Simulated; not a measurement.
# CaS (Oldhamite): optical spectrum from first principles, part 2 of 2

What colour and refractive index does CaS (Oldhamite) have at this level of theory? The cell comes from an older database entry, whose edges can differ from later determinations, mostly by under a per cent.

DFT, PBE, plane-wave PAW, default files, scalar-relativistic, independent-particle optical response without local fields.

So far. Step 2 (Ground state and bands): There is a gap, 2.35 eV on the path, so no carriers' term is needed. The cell is left with a pressure of 0.8 GPa, as it stands unrelaxed at this level.

The database entry behind the starting cell differs from later determinations by our own check (0.1 to 0.3 % short, probably kX units), so it need not match the best structure at ambient conditions.

**3. Spectrum**

The spectrum is a sum over vertical transitions between filled and empty bands at the fixed density, so many empty bands are needed.

This step: DFT, PBE, plane-wave PAW, default files, scalar-relativistic, independent-particle optical response without local fields.

The input, input.yaml:

```yaml
crystal:
  lattice:
    - [0.0, 2.843, 2.843]
    - [2.843, 0.0, 2.843]
    - [2.843, 2.843, 0.0]
  atoms:
    - { symbol: Ca, position: [0.0, 0.0, 0.0] }
    - { symbol: S, position: [0.5, 0.5, 0.5] }
kpoints:
  mp_grid: { grid: [7, 7, 7] }
scf:
  occupations: { method: fixed }
hamiltonian:
  xc: pbe
  pseudopotentials: { kind: paw }
output:
  optics:
    e_range: [0, 20]
    de: 0.05
    sigma: 0.1
    nscf_kmesh: { grid: [8, 8, 8] }
    bands: { spectra_wanted_up_to: 20 }
```

Started as:

```bash
dft run input.yaml --threads 4 --pin off --max-ram 8192MiB --backend cpu --events-out ev --progress --plain --runs-dir out
```

Numbers of over 12 decimals in the logs are rounded to 6 here.

The log of the run:

```text
[...]
Crystal: 2 atoms, lattice volume = 45.958 Å³
Basis set: ecut = 420 eV, 893 PW (Γ)
Bands: 12, of which v1, the nominal top of the filled ones, is band 8 counted from 1 (7 counted from 0)
Symmetry: 48 space group operations
[...]
k-points: 20 of 343
[...]
SCF iter   1: F=—  HF=-2723.260601 eV  |F-HF|=—  |Δ(HF+E_count)|=         —  Δρ=3.55e-4  dr2=3.37e-5  ethr=1.77e-3  ⟨swp⟩=4.5  Hψ=1352  notcnv=0  defer=10
[...]
SCF iter   9: F=-2723.260443 eV  HF=-2723.260443 eV  |F-HF|=1.00e-11  |Δ(HF+E_count)|=  3.73e-11  Δρ=1.09e-7  dr2=9.71e-12  ethr=1.00e-12  ⟨swp⟩=3.1  Hψ=1083  notcnv=0
SCF 1 converged in 9 iterations: F = -2723.260443 eV  dr2 = 9.71e-12
[...]
NSCF: frozen V_eff on 29 k-points
output.optics: what the bands over the 30 summed would add to eps1, eps2 and the energy-loss function is held between a lower and an upper bound (7 Lanczos steps). eps1, eps2 and their loss function (loss_summed_bands) are given on every row as the summed bands alone make them. Along an axis, on a row where the two bounds hold the loss function to about 1 % of the greater of itself and 0.5 % of |1/eps|, its cell (loss_completed) is given, with the completed eps1 and eps2 that it is formed of (a cell that is left empty reads nan in the table and null in the record). The two bounds hold it so along every axis on all 401 rows up to 20.000 eV. [rest of the remark cut]
SCF converged after 9 iterations
Free energy (F): -2723.260443 eV
[...]
Internal energy: -2723.260443 eV  (E = F + TS)
E sigma→0 (E₀):  -2723.260443 eV
Fermi energy:    6.018164 eV
[...]
--- Band table (eV; the first three rows and the last of 20) ---
  k-point 0: bands = [... 4 lower, -5.3171, 6.0182, 6.0182, 6.0182, 10.1814, 10.1814, 10.1814, 10.2022]
  k-point 1: bands = [... 4 lower, -5.1772, 5.1958, 5.7331, 5.7331, 10.1849, 10.4750, 10.4750, 11.1618]
  k-point 2: bands = [... 4 lower, -4.8423, 3.8822, 5.2272, 5.2272, 10.3965, 11.2043, 11.2043, 12.5424]
  k-point 19: bands = [... 4 lower, -4.5684, 4.0559, 4.1335, 4.7291, 10.4250, 11.3767, 12.2119, 12.5515]
```

Elapsed: 3.3 s, on 4 threads of Arm Neoverse V2, shared host; peak memory 0.57 GiB.

This step gave:

```
electronic dielectric constant ε∞, mean over x, y and z (by symmetry where fewer were run)                                                          : 5.460
absorption onset, first axis (α over 10⁴ cm⁻¹, or the direct gap if that lies higher)                                                               : 3.161 eV
main peak of Im epsilon, first axis                                                                                                                 : 6.243 eV
centre of weight of the strongest loss peak in the window                                                                                           : 17.28 eV
photocurrent from vertical transitions in a film 500 nm thick on a perfect mirror (two passes), AM1.5G, no front reflection, all carriers collected : 1.161 mA/cm²
least direct gap on the mesh                                                                                                                        : 3.161 eV
bands summed                                                                                                                                        : 30
spectra valid up to                                                                                                                                 : 26.14 eV
program's estimate of the k-sum error in Im epsilon                                                                                                 : 0.12 %
electrons in the f-sum                                                                                                                              : 12.11
```

Table of Im ε, any direction by photon energy; read off at these points:

```
photon energy (eV)  Im ε, any direction
              2.50                    0
              3.00              0.00862
              3.50                 2.93
              4.00                 4.35
              4.50                 5.64
              5.00                 6.57
              5.50                 7.00
              6.00                 7.54
              6.25                 8.26
              6.50                 7.21
              7.00                 7.33
              7.50                 7.21
              8.00                 5.77
              8.50                 3.62
              9.00                 3.38
              9.50                 1.79
             10.00                 1.33
             10.50                 1.67
             11.00                 1.55
             11.35                 2.45
             11.50                 2.28
             12.00                 2.44
             12.50                 1.55
             13.00                0.951
             13.50                0.962
             14.00                0.867
             14.50                0.853
             15.00                0.451
             15.50                0.610
             16.00                0.453
             16.50                0.393
             17.00                0.573
             17.50                0.158
             18.00                0.154
             18.50                0.204
             19.00                0.133
             19.50                0.117
             20.00                0.105
```

Table of Re ε, any direction by photon energy:

photon energy (eV), Re ε, any direction and a bar from the least value:
```
        0       5.46 ######################
        1       5.60 ######################
        2       6.14 ########################
        3       8.07 #############################
        4       8.38 ##############################
        5       6.15 ########################
        6       4.01 ##################
        7       1.07 ##########
        8      -2.35 
        9      -1.92 #
       10      -0.28 ######
       11       0.26 #######
       12      -0.55 #####
       13      -0.52 #####
       14      -0.22 ######
       15      -0.08 ######
       16       0.05 #######
       17      -0.07 ######
       18       0.41 ########
       19       0.52 ########
       20       0.72 #########
```

The loss function −Im 1/ε at q → 0, any direction has structure finer than the step of the table below, so its rows give means over 1 eV, whole bins alone (the curve runs from 0 to 20 eV). Peaks (eV: height): 15.1: 2.20, 16.1: 2.35, 17.2: 4.05.

Loss function −Im 1/ε at q → 0, any direction against energy loss; means over each step:

energy loss (eV), loss function −Im 1/ε at q → 0, any direction and a bar:
```
        2       0.00 
        3       0.01 
        4       0.05 #
        5       0.08 #
        6       0.11 #
        7       0.14 ##
        8       0.16 ##
        9       0.24 ###
       10       0.56 #######
       11       0.54 #######
       12       0.41 ######
       13       0.74 ##########
       14       1.02 ##############
       15       1.67 ######################
       16       1.98 ###########################
       17       2.23 ##############################
       18       0.97 #############
       19       0.50 #######
```

Table of refractive index n and extinction k by photon energy:

```
photon energy (eV)      n        k
               0.0   2.34        0
               0.5   2.34        0
               1.0   2.37        0
               1.5   2.41        0
               2.0   2.48        0
               2.5   2.59        0
               3.0   2.84  0.00152
               3.5   3.04    0.482
               4.0   2.99    0.729
               4.5   2.82     1.00
               5.0   2.75     1.19
               5.5   2.59     1.35
               6.0   2.51     1.51
               6.5   2.11     1.70
               7.0   2.06     1.78
               7.5   1.91     1.89
               8.0   1.39     2.07
               8.5   1.04     1.74
               9.0  0.992     1.70
               9.5  0.618     1.45
              10.0  0.736    0.904
              10.5  0.887    0.942
              11.0  0.958    0.809
              11.5   1.07     1.07
              12.0  0.986     1.23
              12.5  0.638     1.22
              13.0  0.532    0.893
              13.5  0.590    0.815
              14.0  0.581    0.746
              14.5  0.525    0.813
              15.0  0.436    0.517
              15.5  0.582    0.525
              16.0  0.501    0.452
              16.5  0.637    0.309
              17.0  0.502    0.571
              17.5  0.492    0.161
              18.0  0.652    0.118
              18.5  0.727    0.140
              19.0  0.730   0.0913
              19.5  0.803   0.0728
              20.0  0.850   0.0619
```

Values under 1 per cm are given as 1. Absorption coefficient, any direction against photon energy:

```
photon energy (eV)  absorption coefficient, any direction (1/cm)
              0.00                                             1
              1.00                                             1
              2.00                                             1
              3.00                                           461
              4.00                                         3.0e5
              5.00                                         6.0e5
              6.00                                         9.2e5
              7.00                                         1.3e6
              8.00                                         1.7e6
              9.00                                         1.6e6
             10.00                                         9.2e5
             11.00                                         9.0e5
             12.00                                         1.5e6
             13.00                                         1.2e6
             14.00                                         1.1e6
             15.00                                         7.9e5
             16.00                                         7.3e5
             17.00                                         9.8e5
             18.00                                         2.2e5
             19.00                                         1.8e5
             20.00                                         1.3e5
```

At chosen wavelengths:

```
wavelength (nm)     n      k  R (%)        1/α
           1550  2.36  0.000   16.3  over 1 mm
            800  2.42  0.000   17.2  over 1 mm
            633  2.47  0.000   18.0  over 1 mm
            450  2.69  0.000   20.9  over 1 mm
            405  2.91  0.014   23.9     2.3 µm
            308  2.99  0.744   27.4      33 nm
            248  2.75  1.193   29.0      17 nm
```

Rows near the edge hang on the gap, which this functional as a rule makes too small, and phonon-assisted absorption is left out.

Through 1 µm of it, D65 light comes out colourless, dimmed by reflection (x = 0.318, y = 0.335; 68 % transmitted).

The f-sum over the summed bands holds 12.1 of the cell's 16 electrons outside the frozen cores, 8 of which lie in bands more than 12 eV below the Fermi level, whose transitions come at higher energies. Up to 20 eV the strength has a mean oscillator energy of 7.1 eV, close to the main peak.

**4. Static response with local fields**

Perturbation theory gives the static response with local fields and the functional's kernel, and it needs no empty bands.

This step: DFT, PBE, plane-wave PAW, default files, scalar-relativistic, static field response by perturbation theory with local fields.

input.yaml, the sections that differ from step 3:

```yaml
dielectric: {}
# crystal, kpoints, scf, hamiltonian: as in step 3
# output: removed
```

The log of the run:

```text
[...]
Crystal: 2 atoms, lattice volume = 45.958 Å³
Basis set: ecut = 420 eV, 893 PW (Γ), exchange–correlation on 54×54×54 points (8 copies of the dense FFT grid, shifted against one another)
Bands: 12, of which v1, the nominal top of the filled ones, is band 8 counted from 1 (7 counted from 0)
Symmetry: 48 space group operations
k-points: 40 of 343 (irreducible under 8 space group operations, time reversal used)
[...]
SCF iter   1: F=—  HF=-2723.260604 eV  |F-HF|=—  |Δ(HF+E_count)|=         —  Δρ=3.69e-4  dr2=3.95e-5  ethr=1.77e-3  ⟨swp⟩=4.4  Hψ=2711  notcnv=0  defer=20
[...]
SCF iter   9: F=-2723.260436 eV  HF=-2723.260436 eV  |F-HF|=2.00e-11  |Δ(HF+E_count)|=  1.07e-10  Δρ=1.66e-7  dr2=2.34e-11  ethr=1.00e-12  ⟨swp⟩=4.5  Hψ=2009  notcnv=0
SCF 1 converged in 9 iterations: F = -2723.260436 eV  dr2 = 2.34e-11
[...]
DFPT response loops at Γ: preconditioner auto → none (the input reference at scf.mixing.eps_inf says where Resta's filter doesn't serve); β = 0.50; Broyden in place of MSR1
── the response to a field inside a basis, on 8×8×8 k-points: an SCF that follows is theirs, and a resumed run solves both again ──
Bands: 9, of which v1, the nominal top of the filled ones, is band 8 counted from 1 (7 counted from 0)
k-points: 60 of 512 (irreducible under 12 space group operations)
[...]
Eigensolver: Dense (60 Hₖ)
SCF iter   1: F=—  HF=-2723.258946 eV  |F-HF|=—  |Δ(HF+E_count)|=         —  Δρ=7.99e-5  dr2=5.22e-7  ethr=1.00e-1
[...]
SCF iter   3: F=-2723.258948 eV  HF=-2723.258948 eV  |F-HF|=1.05e-8  |Δ(HF+E_count)|=   4.96e-7  Δρ=6.30e-6  dr2=2.33e-8  ethr=7.16e-10
SCF 1 converged in 3 iterations: F = -2723.258948 eV  dr2 = 2.33e-8
[...]
SCF converged after 9 iterations
Free energy (F): -2723.260436 eV
[...]
Internal energy: -2723.260436 eV  (E = F + TS)
E sigma→0 (E₀):  -2723.260436 eV
Fermi energy:    6.018163 eV
[...]
--- Band table (eV; the first three rows and the last of 40) ---
  k-point 0: bands = [... 4 lower, -5.3171, 6.0182, 6.0182, 6.0182, 10.1814, 10.1814, 10.1814, 10.2022]
  k-point 1: bands = [... 4 lower, -5.1772, 5.1958, 5.7331, 5.7331, 10.1849, 10.4751, 10.4751, 11.1618]
  k-point 2: bands = [... 4 lower, -4.8423, 3.8822, 5.2272, 5.2272, 10.3965, 11.2043, 11.2043, 12.5424]
  k-point 39: bands = [... 4 lower, -4.5684, 4.0559, 4.1335, 4.7291, 10.4250, 11.3767, 12.2119, 12.5515]
--- Dielectric response (ions clamped): 3 representative field directions + reference, inside a basis on a mesh of 512 k-points (Σ response iterations 12) ---
  ε∞ (high-frequency dielectric tensor):
        5.016301    -0.000000    -0.000000
       -0.000000     5.016301     0.000000
       -0.000000     0.000000     5.016301
  Born effective charges Z* (e; rows j = field, columns β = displacement):
    site 0:
         2.36155    0.00000   -0.00000
         0.00000    2.36155   -0.00000
        -0.00000   -0.00000    2.36155
    site 1:
        -2.36155   -0.00000    0.00000
        -0.00000   -2.36155    0.00000
         0.00000    0.00000   -2.36155
  Z* charge neutrality: 6.156e-4 e pre-enforcement
  solved inside a basis spanned on kpoints, on 8×8×8 k-points, its susceptibility summed on 12×12×12: ε∞ is read to err by 1.2e-2, Z* by 1.1e-2 e (field_mesh: kpoints solves on kpoints); Z* is corrected for what the basis lacks
```

The job ended after 5.7 s (4 threads; peak memory 0.4 GiB; 21 s of CPU time).

Read-outs, printed or worked out from the files:

- electronic dielectric constant ε∞, mean over x, y and z (by symmetry where fewer were run): 5.016

ε∞ with local fields:

```
5.02 0.00 0.00
0.00 5.02 0.00
0.00 0.00 5.02
```

Diagonal elements. Born, by row:

```
atom  Z*xx (e)  Z*yy (e)  Z*zz (e)
 Ca1     2.362     2.362     2.362
  S2    -2.362    -2.362    -2.362
```

Mean Born charges are Ca +2.36 and S -2.36, against formal valences of +2 and -2. The largest lies a little above its ionic value.

**5. Outcome**

```json
{
  "gap on the path": "2.35 eV",
  "least direct gap on the path": "3.16 eV",
  "electronic dielectric constant ε∞, mean over x, y and z (by symmetry where fewer were run) (independent particles)": "5.46",
  "absorption onset, first axis (α over 10⁴ cm⁻¹, or the direct gap if that lies higher)": "3.16 eV",
  "main peak of Im epsilon, first axis": "6.24 eV",
  "centre of weight of the strongest loss peak in the window, first axis": "17.3 eV",
  "photocurrent from vertical transitions in a film 500 nm thick on a perfect mirror (two passes), AM1.5G, no front reflection, all carriers collected": "1.16 mA/cm²",
  "electronic dielectric constant ε∞, mean over x, y and z (by symmetry where fewer were run) (static response with local fields)": "5.02"
}
```

At this level (PBE, independent particles) CaS has ε∞ = 5.46 (5.02 with local fields) and n = 2.36 at 1550 nm; absorption sets in near 3.2 eV, and Im ε peaks at 6.2 eV. The gap is indirect (2.35 eV), so absorption without phonons can begin only at the direct gap of 3.16 eV. Lines 0.1 eV wide carry a tail of absorption under the direct gap, past the threshold already at 3.10 eV. Absorption passes 10⁴ cm⁻¹ from the direct gap on, 3.16 eV, inside the visible range. The strongest loss structure up to 20 eV has its centre of weight at 17.3 eV; a free-electron gas of the 12.1 electrons in the f-sum would put its plasmon at 19.1 eV. The f-sum over the summed bands holds 12.1 of the cell's 16 electrons outside the frozen cores, 8 of which lie in bands more than 12 eV below the Fermi level, whose transitions come at higher energies. Up to 20 eV the strength has a mean oscillator energy of 7.1 eV, close to the main peak. Through 1 µm of it, D65 light comes out colourless, dimmed by reflection (x = 0.318, y = 0.335; 68 % transmitted). With local fields and the functional's kernel the static response is 5.02 against 5.46 for independent particles (-8 %). In the base spectrum excitons and phonon-assisted transitions are missing, and so are local fields; PBE gaps are as a rule too small, which pulls the onset down and ε∞ up. In the base run ε includes the program's bounded estimate of what the bands above those summed add.

[Logs are printed without paths, hosts, clocks, repeated set-up lines and the standing remarks that a program may print on its own settings, such as how far it seeks lower states.]

[Hosts, paths, dates, database ids (printed as entryN), source tags and the programs' standing remarks are cut or masked in the printed files.]
